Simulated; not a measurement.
**HfSiO4 (I4_1/amd): relaxation for a chemical potential**

Wanted: HfSiO4 (I4_1/amd) at rest, in the settings of the defect cells.

Program: an electronic-structure code. Level of theory: plane-wave PAW DFT, PBEsol; relaxation of a reference phase for chemical potentials; PAW set soft_1. Results are calculated unless marked as measured.

**What experiment says.**

“The physical and mechanical properties of hafnium orthosilicate: experiments and first-principles calculations” (2020, arxiv:2003.07546) quotes from earlier work for HfSiO4, zircon-type tetragonal (literature hafnon): lattice constant a (a of conventional tetragonal cell) 6.5725 Å; lattice constant c (c of conventional tetragonal cell) 5.9632 Å.

**1. Set-up**

It takes space group I4_1/amd (No. 141, tetragonal). The conventional cell has a = 6.553 Å, b = 6.553 Å, c = 5.964 Å, α = 90.00°, β = 90.00°, γ = 90.00°. Hf has 8 O at 2.10 to 2.26 Å nearest. Si has 4 O at 1.62 Å nearest. Nearest to O lie 1 Si at 1.62 Å and 2 Hf at 2.10 to 2.26 Å. Farther neighbours and most contacts between anions are not listed.

**2. Reference phase**

Lattice and positions are set free, within the symmetry that the program keeps.

File pbesol/input.yaml:

```yaml
crystal:
  lattice:
    - [-3.2767017, 3.2767017, 2.982247]
    - [3.2767017, -3.2767017, 2.982247]
    - [3.2767017, 3.2767017, -2.982247]
  atoms:
    - { symbol: Hf, position: [0.0, 0.0, 0.0] }
    - { symbol: Hf, position: [0.75, 0.25, 0.5] }
    - { symbol: Si, position: [0.25, 0.75, 0.5] }
    - { symbol: Si, position: [0.5, 0.5, 0.0] }
    - { symbol: O, position: [0.13408755, 0.31920077, 0.81488678] }
    - { symbol: O, position: [0.06920077, 0.75431399, 0.68511322] }
    - { symbol: O, position: [0.06920077, 0.38408755, 0.31488678] }
    - { symbol: O, position: [0.50431399, 0.31920077, 0.18511322] }
    - { symbol: O, position: [0.68079923, 0.49568601, 0.81488678] }
    - { symbol: O, position: [0.61591245, 0.93079923, 0.68511322] }
    - { symbol: O, position: [0.24568601, 0.93079923, 0.31488678] }
    - { symbol: O, position: [0.68079923, 0.86591245, 0.18511322] }
basis:
  ecutwfc: 420
  xc_grid: 2
hamiltonian:
  xc: pbesol
  pseudopotentials: { kind: paw, paw: { folder: soft_1 }, xc_functional: pbe }
kpoints:
  mp_grid: { grid: [6, 6, 6] }
scf:
  occupations: { method: fermi_dirac, width: 0.01 }
  max_iter: 150
output:
  forces: true
  stress: true
relax:
  f_tol: 0.01
  max_steps: 60
  cell: {}
checkpoint:
  write: "../pbesol.run"
  compress: false
  write_wavefunctions: false
  write_every: 100000
```

Started as:

```sh
$ dft run input.yaml --threads 4 --pin off --max-ram 6594MiB --backend cpu --events-out ev --progress --plain --runs-dir out
```

Numbers of over 12 decimals in the logs are rounded to 6 here.

The log of the run:

```text
[... repeated set-up lines and file paths are left out, and long positions are rounded to six places ...]
Engine: dft, x86_64-unknown-linux-gnu
Pseudopotentials: kind: paw
Pseudopotential: Hf, paw, valence charge 26, recommended cutoff 420 eV (normal), soft_1/Hf.paw
Pseudopotential: Si, paw, valence charge 4, recommended cutoff 420 eV (normal), soft_1/Si.paw
Pseudopotential: O, paw, valence charge 6, recommended cutoff 420 eV (normal), soft_1/O.paw
Functional definition: PBEsol
  exchange = pbesol_x
  correlation = pbesol_c
Crystal: 12 atoms, lattice volume = 128.079 Å³
Basis set: ecut = 420 eV, 2497 PW (Γ), exchange–correlation on 80×80×80 points (8 copies of the dense FFT grid, shifted against one another)
Bands: 66, of which v1, the nominal top of the filled ones, is band 54 counted from 1 (53 counted from 0)
Symmetry: 16 space group operations
Space group: I41/amd (ITA 141), of the structure as read, at distance tolerance 5.0e-5 Å
k-points: 30 of 216
Non-local potential: Hf, projectors of the file, l = 0: 3, l = 1: 2, l = 2: 2, l = 3: 3
Non-local potential: Si, projectors of the file, l = 0: 2, l = 1: 2, l = 2: 1
Non-local potential: O, projectors of the file, l = 0: 2, l = 1: 2, l = 2: 1
PAW form: soft (Blöchl's): semilocal exchange-correlation on the pseudo side does not see the compensation charge
PAW frozen core: Hf, regenerated for the run's functional, and the local potential with it (the file was generated under x = pbe(κ = 0.804, μ = 0.219515), c = pbe(β = 0.066725))
PAW frozen core: Si, regenerated for the run's functional, and the local potential with it (the file was generated under x = pbe(κ = 0.804, μ = 0.219515), c = pbe(β = 0.066725))
PAW frozen core: O, regenerated for the run's functional, and the local potential with it (the file was generated under x = pbe(κ = 0.804, μ = 0.219515), c = pbe(β = 0.066725))
PAW one-centre angular grid: Hf, 590 points (default); XC on 64 Gauss nodes
PAW one-centre angular grid: Si, 110 points (default); XC on 64 Gauss nodes
PAW one-centre angular grid: O, 110 points (default); XC on 64 Gauss nodes
Initial density: superposition of atomic densities (chi_scale 0.1, normalization cell, long waves kept (reshape's long-wave potential 0.03 eV rms))
Initial wavefunctions: pseudopotential atomic-orbital guess
Functional: x = pbesol(κ = 0.804, μ = 0.123457), c = pbesol(β = 0.046)
SCF iter   1: F=—  HF=-36953.746269 eV  |F-HF|=—  |Δ(HF+E_count)|=         —  Δρ=1.12e-1  dr2=2.47e1  ethr=3.10e-3  ⟨swp⟩=6.0  Hψ=7328  notcnv=0  defer=33
preconditioner: auto → Resta (q_TF=auto, 2.652 Å⁻¹)  ε∞=4.9  [insulator: Δε(μ)=3.240 eV  Ē_g=15.959 eV  σ=0.010 eV  W_gap=1.00  n_scr=42 (ndim 8)  ℏωp=31.5 eV  f_vac=0.000  D(μ)=0.00/eV (n_scr^D=0)  ε∞_Penn≈4.9]
SCF iter   2: F=—  HF=-36948.026095 eV  |F-HF|=—  |Δ(HF+E_count)|=    5.72e0  Δρ=5.42e-2  dr2=6.43e0  ethr=3.10e-3  ⟨swp⟩=3.0  Hψ=4304  notcnv=0  defer=158
SCF iter   3: F=—  HF=-36946.269600 eV  |F-HF|=—  |Δ(HF+E_count)|=    1.76e0  Δρ=1.80e-2  dr2=6.81e-1  ethr=3.10e-3  ⟨swp⟩=3.3  Hψ=3575  notcnv=0  defer=155
SCF iter   4: F=—  HF=-36945.803879 eV  |F-HF|=—  |Δ(HF+E_count)|=   4.66e-1  Δρ=1.11e-2  dr2=1.23e-1  ethr=6.30e-4  ⟨swp⟩=3.9  Hψ=4221  notcnv=0  defer=138
SCF iter   5: F=—  HF=-36945.824328 eV  |F-HF|=—  |Δ(HF+E_count)|=   2.04e-2  Δρ=3.18e-3  dr2=1.04e-2  ethr=1.14e-4  ⟨swp⟩=3.3  Hψ=4029  notcnv=0  defer=135
SCF iter   6: F=—  HF=-36945.824956 eV  |F-HF|=—  |Δ(HF+E_count)|=   6.28e-4  Δρ=1.01e-3  dr2=1.02e-3  ethr=9.64e-6  ⟨swp⟩=3.1  Hψ=3886  notcnv=0  defer=120
SCF iter   7: F=—  HF=-36945.825251 eV  |F-HF|=—  |Δ(HF+E_count)|=   2.95e-4  Δρ=3.30e-4  dr2=1.68e-4  ethr=9.41e-7  ⟨swp⟩=2.0  Hψ=3427  notcnv=0  defer=120
SCF iter   8: F=—  HF=-36945.825305 eV  |F-HF|=—  |Δ(HF+E_count)|=   5.41e-5  Δρ=5.36e-5  dr2=4.39e-6  ethr=1.56e-7  ⟨swp⟩=2.0  Hψ=3480  notcnv=0  defer=120
SCF iter   9: F=—  HF=-36945.825297 eV  |F-HF|=—  |Δ(HF+E_count)|=   8.16e-6  Δρ=1.19e-5  dr2=2.21e-7  ethr=4.06e-9  ⟨swp⟩=2.0  Hψ=3561  notcnv=0  defer=120
SCF iter  10: F=-36945.825297 eV  HF=-36945.825297 eV  |F-HF|=5.78e-9  |Δ(HF+E_count)|=   1.79e-7  Δρ=2.11e-6  dr2=6.66e-9  ethr=9.26e-11  ⟨swp⟩=4.8  Hψ=7215  notcnv=0
SCF 1 converged in 10 iterations: F = -36945.825297 eV  dr2 = 6.66e-9
  greatest PAW one-centre occupation: 0.999 electrons in one spin orbital (limit 2), on the Hf atom at site 1 (counted from 0), in its partial waves of l = 0
relax step   1: F+E_penalty+E_count = -36945.82529741 eV  Δ(F+E_penalty+E_count) = +0.000e0 eV  max|allowed force component| = 1.505e-1 eV/Å  Δτ_max = 0.0000 Å  P = +2.344 GPa  Ω = 128.079 Å³  (10 SCF iters, dr2 threshold 1.00e-7 eV, accepted)
[... the SCF cycles and remarks between the steps are left out from here to the last step ...]
relax step   2: F+E_penalty+E_count = -36945.83180069 eV  Δ(F+E_penalty+E_count) = -6.503e-3 eV  max|allowed force component| = 1.195e-1 eV/Å  Δτ_max = 0.0016 Å  P = +0.655 GPa  Ω = 128.970 Å³  energy of the carried Pulay correction = -2.841e-3 eV  (6 SCF iters, dr2 threshold 1.20e-6 eV, accepted)
relax step   3: F+E_penalty+E_count = -36945.83334822 eV  Δ(F+E_penalty+E_count) = -1.548e-3 eV  max|allowed force component| = 2.567e-2 eV/Å  Δτ_max = 0.0035 Å  P = +0.077 GPa  Ω = 129.210 Å³  energy of the carried Pulay correction = -3.603e-3 eV  (5 SCF iters, dr2 threshold 1.20e-6 eV, accepted)
relax step   4: F+E_penalty+E_count = -36945.83339086 eV  Δ(F+E_penalty+E_count) = -4.265e-5 eV  max|allowed force component| = 1.456e-2 eV/Å  Δτ_max = 0.0009 Å  P = -0.064 GPa  Ω = 129.288 Å³  energy of the carried Pulay correction = -3.852e-3 eV  (4 SCF iters, dr2 threshold 3.05e-7 eV, accepted)
relax step   5: F+E_penalty+E_count = -36945.83350673 eV  Δ(F+E_penalty+E_count) = -1.159e-4 eV  max|allowed force component| = 9.530e-3 eV/Å  Δτ_max = 0.0018 Å  P = +0.007 GPa  Ω = 129.282 Å³  energy of the carried Pulay correction = -3.833e-3 eV  (5 SCF iters, dr2 threshold 2.91e-8 eV, accepted)
relax step   6: F+E_penalty+E_count = -36945.83357049 eV  Δ(F+E_penalty+E_count) = -6.376e-5 eV  max|allowed force component| = 1.056e-4 eV/Å  Δτ_max = 0.0003 Å  P = -0.000 GPa  Ω = 129.270 Å³  energy of the carried Pulay correction = -3.792e-3 eV  (5 SCF iters, dr2 threshold 1.73e-8 eV, accepted)
relax step   7: F+E_penalty+E_count = -36945.83772440 eV  Δ(F+E_penalty+E_count) = -4.154e-3 eV  max|allowed force component| = 1.843e-4 eV/Å  Δτ_max = 0.0000 Å  P = +0.059 GPa  Ω = 129.270 Å³  stress off target by 7.78e-2 GPa  SCF on the basis re-selected at this cell (its energy is not comparable with the rows above)  (6 SCF iters)
relax step   8: F+E_penalty+E_count = -36945.83761891 eV  Δ(F+E_penalty+E_count) = +1.055e-4 eV  max|allowed force component| = 2.008e-5 eV/Å  Δτ_max = 0.0001 Å  P = +0.001 GPa  Ω = 129.305 Å³  energy of the carried Pulay correction = -1.159e-4 eV  (5 SCF iters, dr2 threshold 1.51e-8 eV, accepted)
iter 1 solved again at ethr=3.57e-7 eV; its pass at ethr=3.10e-3 eV (dr2=3.86e-4 eV) is discarded
SCF iter   1: F=—  HF=-36945.837770 eV  |F-HF|=—  |Δ(HF+E_count)|=         —  Δρ=7.45e-6  dr2=1.26e-8  ethr=3.57e-7  ⟨swp⟩=3.6  Hψ=13552  notcnv=0
eigensolver tolerance schedule: the retry pair's looser diagonalisation over-reported the residual by 30620.67 of it (diagonalisation noise at an unbounded share of the residual, at the tolerance the schedule requests for it); [...]
SCF iter   2: F=—  HF=-36945.837756 eV  |F-HF|=—  |Δ(HF+E_count)|=   1.35e-5  Δρ=3.66e-6  dr2=3.33e-9  ethr=1.17e-11  ⟨swp⟩=3.7  Hψ=5574  notcnv=0
SCF iter   3: F=—  HF=-36945.837757 eV  |F-HF|=—  |Δ(HF+E_count)|=   4.79e-8  Δρ=2.07e-6  dr2=1.09e-9  ethr=3.08e-12  ⟨swp⟩=3.0  Hψ=4019  notcnv=0
SCF iter   4: F=—  HF=-36945.837757 eV  |F-HF|=—  |Δ(HF+E_count)|=   2.12e-8  Δρ=7.28e-7  dr2=2.52e-10  ethr=1.01e-12  ⟨swp⟩=2.0  Hψ=3108  notcnv=0
SCF iter   5: F=-36945.837757 eV  HF=-36945.837757 eV  |F-HF|=2.18e-11  |Δ(HF+E_count)|=   1.96e-9  Δρ=2.00e-7  dr2=5.51e-11  ethr=1.00e-12  ⟨swp⟩=4.5  Hψ=7037  notcnv=0
SCF 9 converged in 5 iterations: F = -36945.837757 eV  dr2 = 5.51e-11
relax step   9: F+E_penalty+E_count = -36945.83775653 eV  Δ(F+E_penalty+E_count) = -1.376e-4 eV  max|allowed force component| = 3.372e-5 eV/Å  Δτ_max = 0.0000 Å  P = +0.002 GPa  Ω = 129.305 Å³  stress off target by 2.84e-3 GPa  SCF on the basis re-selected at this cell (its energy is not comparable with the rows above)  (5 SCF iters)
basis re-selected at this cell: Δ(F+E_penalty+E_count) = -1.376e-4 eV, ΔP = +0.001 GPa vs the last step (what re-selecting the basis moved, of the pressure what is left beyond the Pulay correction that the steps carried, after the strain that the cell walked [...]
SCF converged after 5 iterations
Free energy (F): -36945.837757 eV
Harris-Foulkes:  -36945.837757 eV  (|F-HF|=2.18e-11)
Internal energy: -36945.837757 eV  (E = F + TS)
E sigma→0 (E₀):  -36945.837757 eV
Fermi energy:    11.931051 eV
--- Per-component energies (eV) ---
  E_band       = -289.791841
  E_kinetic    = 2257.217070
  E_local      = -18497.113757  (includes V_loc(G=0)·N_el)
  E_nonlocal   = 608.671665
  E_hartree    = 8580.268023
  E_xc         = -1208.962243
  E_vxc        = -1333.974015  (∫ρ·V_xc dr)
  E_paw        = -17412.640109  (= ΣΔE_a)
  E_vpaw       = -485.135815  (= ΣTr[D̂ρ^β])
  E_aug_tail   = 0.006563  (compensation charges beyond the density's cutoff)
  E_ewald      = -11276.132505
  E_core_change = 2.847537  (= ΣΔE_core)
  E_smearing   = -0.000000  (= −TS)
  E_closure    = -0.000000  (closes the sum)
  Σ components = -36945.837757   (vs F -36945.837757, Δ=0.00e0)
--- Forces (eV/Å), atoms counted from 1 ---
  atom   1  Hf     0.00000000     0.00000000     0.00000000
  atom   2  Hf     0.00000000     0.00000000     0.00000000
  atom   3  Si     0.00000000     0.00000000     0.00000000
  atom   4  Si     0.00000000    -0.00000000     0.00000000
  atom   5  O      0.00000000     0.00002040    -0.00003372
  atom   6  O     -0.00002040     0.00000000    -0.00003372
  atom   7  O      0.00002040     0.00000000    -0.00003372
  atom   8  O      0.00000000    -0.00002040    -0.00003372
  atom   9  O      0.00002040     0.00000000     0.00003372
  atom  10  O      0.00000000    -0.00002040     0.00003372
  atom  11  O     -0.00000000     0.00002040     0.00003372
  atom  12  O     -0.00002040     0.00000000     0.00003372
  max |Σ_I F_I| component: 6.99e-18 eV/Å
--- Stress (GPa, compression-positive) ---
        0.002836       0.000000       0.000000
        0.000000       0.002836       0.000000
       -0.000000      -0.000000       0.001162
  P = ⅓ Tr σ = 0.0023 GPa (0.023 kbar)
--- Relaxed structure (7 steps of the walk, 7 accepted, 2 SCFs on fresh bases) ---
  F+E_penalty+E_count = -36945.83775653 eV   max|allowed force component| = 3.372e-5 eV/Å   (the final SCF, on the basis selected at the relaxed cell)
  cell:  # Å, volume = 129.3052 Å³
    - [-3.291673, 3.291673, 2.983477]
    - [3.291673, -3.291673, 2.983477]
    - [3.291673, 3.291673, -2.983477]
  atoms:
    - { symbol: Hf, position: [0, 0, 0] }
    - { symbol: Hf, position: [0.750000, 0.25, 0.5] }
    - { symbol: Si, position: [0.25, 0.750000, 0.5] }
    - { symbol: Si, position: [0.500000, 0.500000, 0] }
    - { symbol: O, position: [0.133314, 0.318098, 0.815215] }
    - { symbol: O, position: [0.068098, 0.752883, 0.684785] }
    - { symbol: O, position: [0.068098, 0.383314, 0.315215] }
    - { symbol: O, position: [0.502883, 0.318098, 0.184785] }
    - { symbol: O, position: [0.681902, 0.497117, 0.815215] }
    - { symbol: O, position: [0.616686, 0.931902, 0.684785] }
    - { symbol: O, position: [0.247117, 0.931902, 0.315215] }
    - { symbol: O, position: [0.681902, 0.866686, 0.184785] }
```

Wall time 24 s (4 threads of AMD EPYC 9R14 (Zen 4), shared host); peak memory 0.78 GiB; 88 s of CPU time.

The steps of the relaxation:

```csv
step,energy less that of the first step (eV),largest force component (eV/Å),pressure (GPa),volume (Å³)
1,0.0000,0.1505,2.34,128.08
2,-0.0065,0.1195,0.66,128.97
3,-0.0081,0.0257,0.08,129.21
4,-0.0081,0.0146,-0.06,129.29
5,-0.0082,0.0095,0.01,129.28
6,-0.0083,0.0001,0.00,129.27
7,-0.0124,0.0002,0.06,129.27
8,-0.0123,0.0000,0.00,129.31
9*,-0.0125,0.0000,0.00,129.31
```

Relaxation steps marked * repeat the geometry before them on a plane-wave basis chosen anew for their cell, so energy and pressure can jump there. The log counts 2 steps on a newly chosen plane-wave basis, not all of them marked here; energy and pressure can jump at such steps.

The run keeps the 16 symmetry operations that it works with, so distortions that break them were not tested.

```csv
"conventional cell, symmetrised",before,after,change
a (Å),6.553,6.583,+0.5 %
b (Å),6.553,6.583,+0.5 %
c (Å),5.964,5.967,+0.0 %
volume (Å³/atom),10.67,10.78,+1.0 %
```

Final coordinates:

```xyz
12
Lattice="-3.2917 3.2917 2.9835 3.2917 -3.2917 2.9835 3.2917 3.2917 -2.9835" Properties=species:S:1:pos:R:3 pbc="T T T"
Hf    0.0000    0.0000    0.0000
Hf    0.0000    3.2917    1.4917
Si    3.2917    0.0000    1.4917
Si    0.0000    0.0000    2.9835
O     3.2917    2.0752   -1.0854
O     4.5082    0.0000    0.4063
O     2.0752    0.0000    0.4063
O     0.0000    1.2165    1.8981
O     2.0752    3.2917    1.0854
O     3.2917    1.2165    2.5771
O     3.2917   -1.2165    2.5771
O     1.2165    0.0000    4.0689
```

This step gave:

- energy per atom on the program's zero: -3078.8198 eV

The relaxation ends with a largest force component of 3.4e-5 eV/Å and a pressure of 0.00 GPa.

**3. What came out**

```yaml
formation_energy_from_hf_hcp_si_diamond_and_o_o2_molecule: -3.243 eV/atom
volume_per_atom_start_and_end: 10.67 and 10.78 Å³
cell_vectors_at_the_end_lengths: 5.529, 5.529, 5.529 Å
```

In words: The cell grew by 1.0 % in volume. From the first step to the last the energy fell by 0.012 eV, across changes of basis, and the largest move was 0.007 Å (O12 and 7 other atoms alike). The energy per atom is on the program's own zero and has a meaning only in differences between runs alike.

Calculation against experiment:

```
              quantity  measured          PBEsol
lattice constant a (Å)    6.5725  6.583 (+0.2 %)
lattice constant c (Å)    5.9632  5.967 (+0.1 %)
```

Measured values from arxiv:2003.07546 (2020).

**Verdict.** The lattice constant a is off by +0.2 %: good agreement. The lattice constant c is off by +0.1 %: good agreement. The grades are ours: good and fair within 0.7 and 1.5 % for the lattice constant a and 0.8 and 2 % for the lattice constant c. Zero-point motion and thermal expansion are not in the computed lattice constants.

[Logs are printed without paths, hosts, clocks, repeated set-up lines and the standing remarks that a program may print on its own settings, such as how far it seeks lower states.]

[Elemental Th, Pa, Ac and Ra were run at their measured lattice, without relaxation.]

[Hosts, paths, dates, database ids (printed as entryN), source tags and the programs' standing remarks are cut or masked in the printed files.]
